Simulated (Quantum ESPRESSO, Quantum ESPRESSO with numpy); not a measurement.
# Carriers in MgSe, part 4 of 4

How do electrons and holes move in MgSe? Find the band edges, their curvature and the transport coefficients against doping.

Quantum ESPRESSO 7.5; DFT PBEsol, scalar-relativistic, plane waves, PseudoDojo norm-conserving pseudopotentials.

So far, gap on the ground-state mesh (eV): step 2 (a first look on a coarse mesh) 1.77; step 3 (ground state) 1.77.

The database entry behind the starting cell differs from later determinations by our own check (0.1 to 0.3 % short, probably kX units), so it need not match the best structure at ambient conditions.

### 6. Boltzmann transport at constant relaxation time

The bands are interpolated by star functions and summed on a fine mesh. With rigid bands and one relaxation time τ, the Seebeck coefficient is free of τ and the conductivities scale with it.

This step: DFT PBEsol, scalar-relativistic, plane waves, PseudoDojo norm-conserving pseudopotentials (Quantum ESPRESSO with numpy post-processing).

This step gave:

| Property | Result |
| --- | --- |
| hole density-of-states mass at 300 K | 3.76 m_e, all valleys |
| electron density-of-states mass at 300 K | 0.64 m_e, all valleys; rough where light |
| gap used | 1.773 eV |

Rigid bands, constant relaxation time; rows that the mesh does not resolve are left out; x, y and z agree. Transport, by row, the first 40 of 48 rows:

```tsv
T (K)	doping (cm^-3, + holes)	mu - E_VBM (eV)	S x (uV/K)	sigma/tau x (1/(Ω m s))	kappa_e/tau x (W/(m K s))	S² sigma/tau x (W/(m K² s))	R_H, B along z (cm³/C)	Lorenz number (1e-8 V²/K²)	conductivity mass (m_e)	minority/majority carriers	mean S with tau ~ 1/DOS (uV/K)
300	-1.00e21	2.286	-20.9	7.63e19	5.55e14	3.34e10	-0.00582	2.43	0.369	7.30e-40	-9.3
300	-3.00e20	2.017	-43	2.60e19	1.84e14	4.80e10	-0.0199	2.36	0.326	7.90e-35	-24.7
300	-1.00e20	1.89	-83.7	9.25e18	6.09e13	6.47e10	-0.0599	2.19	0.305	3.20e-32	-55
300	-3.00e19	1.815	-156.6	2.85e18	1.71e13	6.98e10	-0.2	2	0.297	1.90e-30	-120.3
300	-1.00e19	1.774	-240.5	9.56e17	5.43e12	5.53e10	-0.601	1.89	0.295	2.90e-29	-199.6
300	-3.00e18	1.737	-340.3	2.87e17	1.59e12	3.33e10	-2	1.85	0.294	4.00e-28	-297.1
300	-1.00e18	1.708	-433.8	9.58e16	5.28e11	1.80e10	-6	1.84	0.294	3.80e-27	-389.9
300	-1.00e17	1.647	-631.7	9.59e15	5.26e10	3.83e9	-60	1.83	0.294	3.90e-25	-587.4
300	1.00e17	0.1942	844.1	4.02e15	1.98e10	2.86e9	53.2	1.64	0.701	3.90e-25	814.1
300	1.00e18	0.1346	645.7	4.02e16	1.98e11	1.68e10	5.32	1.65	0.701	3.90e-27	615.7
300	3.00e18	0.1061	551.1	1.20e17	5.96e11	3.66e10	1.77	1.65	0.701	4.30e-28	521.1
300	1.00e19	0.0746	447.6	4.01e17	1.99e12	8.04e10	0.531	1.65	0.702	3.80e-29	417.6
300	3.00e19	0.0452	353.5	1.20e18	6.01e12	1.50e11	0.176	1.67	0.705	4.10e-30	323.8
300	1.00e20	0.0105	252.2	3.95e18	2.04e13	2.51e11	0.0522	1.73	0.714	3.20e-31	222.9
300	3.00e20	-0.0284	165	1.14e19	6.41e13	3.12e11	0.0169	1.87	0.739	2.40e-32	136.7
300	1.00e21	-0.0959	88	3.54e19	2.27e14	2.75e11	0.00478	2.13	0.795	5.20e-34	66.2
600	-1.00e21	2.281	-42	7.59e19	1.08e15	1.34e11	-0.00581	2.37	0.371	3.40e-20	-19.2
600	-3.00e20	2.008	-83.3	2.56e19	3.39e14	1.78e11	-0.0199	2.2	0.33	2.20e-17	-50.9
600	-1.00e20	1.871	-146.7	9.01e18	1.09e14	1.94e11	-0.0599	2.01	0.313	9.30e-16	-105.9
600	-3.00e19	1.777	-236.7	2.76e18	3.14e13	1.55e11	-0.2	1.89	0.306	1.90e-14	-191.7
600	-1.00e19	1.71	-327	9.26e17	1.03e13	9.91e10	-0.6	1.85	0.304	2.10e-13	-280.4
600	-3.00e18	1.645	-429.3	2.78e17	3.07e12	5.13e10	-2	1.84	0.304	2.50e-12	-382
600	-1.00e18	1.587	-523.5	9.29e16	1.02e12	2.55e10	-6	1.83	0.303	2.30e-11	-476
600	-1.00e17	1.468	-721.7	9.29e15	1.02e11	4.84e9	-60	1.83	0.303	2.30e-9	-674.1
600	1.00e17	0.439	927.9	3.66e15	3.77e10	3.15e9	49.5	1.72	0.771	2.30e-9	893.8
600	1.00e18	0.3199	729.5	3.66e16	3.77e11	1.95e10	4.95	1.72	0.771	2.30e-11	695.4
600	3.00e18	0.263	634.9	1.10e17	1.13e12	4.42e10	1.65	1.72	0.771	2.50e-12	600.8
600	1.00e19	0.2005	531.2	3.65e17	3.77e12	1.03e11	0.494	1.72	0.771	2.30e-13	497.2
600	3.00e19	0.1429	436.9	1.10e18	1.13e13	2.09e11	0.165	1.73	0.772	2.50e-14	402.9
600	1.00e20	0.0778	334.3	3.63e18	3.80e13	4.06e11	0.0491	1.74	0.776	2.10e-15	300.6
600	3.00e20	0.013	243	1.07e19	1.16e14	6.34e11	0.0161	1.8	0.787	2.00e-16	210
600	1.00e21	-0.0773	150.6	3.45e19	4.03e14	7.84e11	0.00468	1.94	0.816	1.10e-17	120.4
900	-1.00e21	2.272	-62.9	7.53e19	1.57e15	2.98e11	-0.0058	2.31	0.374	1.60e-13	-30.1
900	-3.00e20	1.991	-118.3	2.51e19	4.74e14	3.52e11	-0.0199	2.1	0.337	2.00e-11	-76.9
900	-1.00e20	1.839	-192.6	8.75e18	1.53e14	3.25e11	-0.0599	1.95	0.322	4.40e-10	-145.6
900	-3.00e19	1.72	-288	2.67e18	4.50e13	2.22e11	-0.2	1.87	0.316	6.70e-9	-238.5
900	-1.00e19	1.627	-380.2	8.95e17	1.49e13	1.29e11	-0.6	1.85	0.315	6.70e-8	-329.8
900	-3.00e18	1.531	-483.1	2.69e17	4.45e12	6.28e10	-2	1.84	0.314	7.70e-7	-432.4
900	-1.00e18	1.445	-577.5	8.98e16	1.48e12	2.99e10	-6	1.84	0.314	7.00e-6	-526.7
900	-1.00e17	1.266	-775.1	8.98e15	1.61e11	5.40e9	-59.9	1.99	0.314	7.00e-4	-724.8
```

Mean of the diagonal. Table of Seebeck coefficient by p-type doping:

```tsv
p-type doping (cm^-3)	300 K (μV/K)	600 K (μV/K)	900 K (μV/K)
1.0e17	844	928	975
1.0e18	646	730	781
3.0e18	551	635	686
1.0e19	448	531	582
3.0e19	354	437	488
1.0e20	252	334	385
3.0e20	165	243	292
1.0e21	88	151	195
```

Density of states against energy, zero at the valence-band maximum; read off at these points:

```tsv
energy (eV)	density of states (states/eV/cell)
-1.50	1.77
-1.44	1.85
-1.40	1.82
-1.30	1.80
-1.26	1.85
-1.20	1.76
-1.10	1.73
-1.00	1.79
-0.90	1.74
-0.80	1.79
-0.70	1.79
-0.62	1.84
-0.60	1.79
-0.50	1.24
-0.40	1.07
-0.30	0.911
-0.20	0.721
-0.10	0.549
0.00	0.057
0.10	0
0.20	0
0.30	0
0.40	0
0.50	0
0.60	0
0.70	0
0.80	0
0.90	0
1.00	0
1.10	0
1.20	0
1.30	0
1.40	0
1.50	0
1.60	0
1.70	0
1.80	0.022
1.90	0.0530
2.00	0.073
2.10	0.1
2.20	0.107
2.30	0.121
2.40	0.153
2.50	0.157
2.60	0.232
2.70	0.231
2.80	0.307
2.90	0.319
3.00	0.36
3.10	0.345
3.16	0.428
3.20	0.368
```

Settings: bands on 20×20×20 points, 1607 star functions (5 a point), sums on 120×120×120; no shift of the gap.

The thermal density-of-states mass of electrons, 0.64 mₑ, agrees with 0.62 mₑ from the curvature and the valley count.

### 7. Summary of results

```json
{
 "gap": "1.773 eV, indirect",
 "valence-band maximum": "Γ",
 "conduction-band minimum": "X",
 "electron masses (mₑ)": "0.234, 0.234, 0.485",
 "electron valleys": "3",
 "hole masses along [100], from the top branch down (mₑ)": "0.78, 0.78, 0.159",
 "hole masses along [111], from the top branch down (mₑ)": "2.15, 2.15, 0.126",
 "Seebeck coefficient at 300 K, n-type 1e19 cm⁻³ (x, y, z)": "-240, -240, -240 µV/K",
 "Seebeck coefficient at 300 K, p-type 1e19 cm⁻³ (x, y, z)": "448, 448, 448 µV/K"
}
```

In words: MgSe has an indirect gap of 1.77 eV at this level, from Γ to X, with conductivity masses of 0.28 mₑ (from the curvature) for electrons and 0.70 mₑ (thermal average) for holes. The conduction valley is anisotropic: its heaviest mass is 2.1 times its lightest. The valence top is 3-fold degenerate, so holes have several branches whose masses depend on direction. Spin–orbit coupling, left out here, would split a branch off, which lowers the hole density of states and the p-type Seebeck coefficient. At 1e20 cm⁻³ and 300 K the power factor over τ is larger for holes, by a factor of 3.9; equal relaxation times are assumed, which favours heavy bands. Between 1e17 and 1e18 cm⁻³ the Seebeck coefficient of holes falls by 198 µV/K, the (k/e) ln 10 = 198 µV/K a decade of a non-degenerate gas. Semilocal functionals usually give gaps that are too small, and light masses that are too light along with them. Spin–orbit coupling is left out, which can shift and split bands of the heavier elements.

Wall times in the study that this comes from, which may hold more runs than are used here (Quantum ESPRESSO's pw.x, PBEsol, MgSe, 2 atoms, cutoff 86 Ry), all on 4 MPI ranks of Intel Xeon 6975P-C (Granite Rapids), shared host:

| run | k-mesh | dense mesh | wall time |
| --- | --- | --- | --- |
| SCF | 6×6×6 | – | 2.8 s |
| SCF | 8×8×8 | – | 5.9 s |
| states at fixed density | 20×20×20 | 20×20×20 | 22 s |
| bands at fixed density | – | – | 14 s |

Each time is that of one step. Some steps read the files of earlier runs, which need not all be listed here.

[Launcher and loader lines and one remark on files are left out of these logs.]

[Logs are printed without paths, hosts, clocks, repeated set-up lines and the standing remarks that a program may print on its own settings, such as how far it seeks lower states.]

[Hosts, paths, dates, database ids (printed as entryN), source tags and the programs' standing remarks are cut or masked in the printed files.]
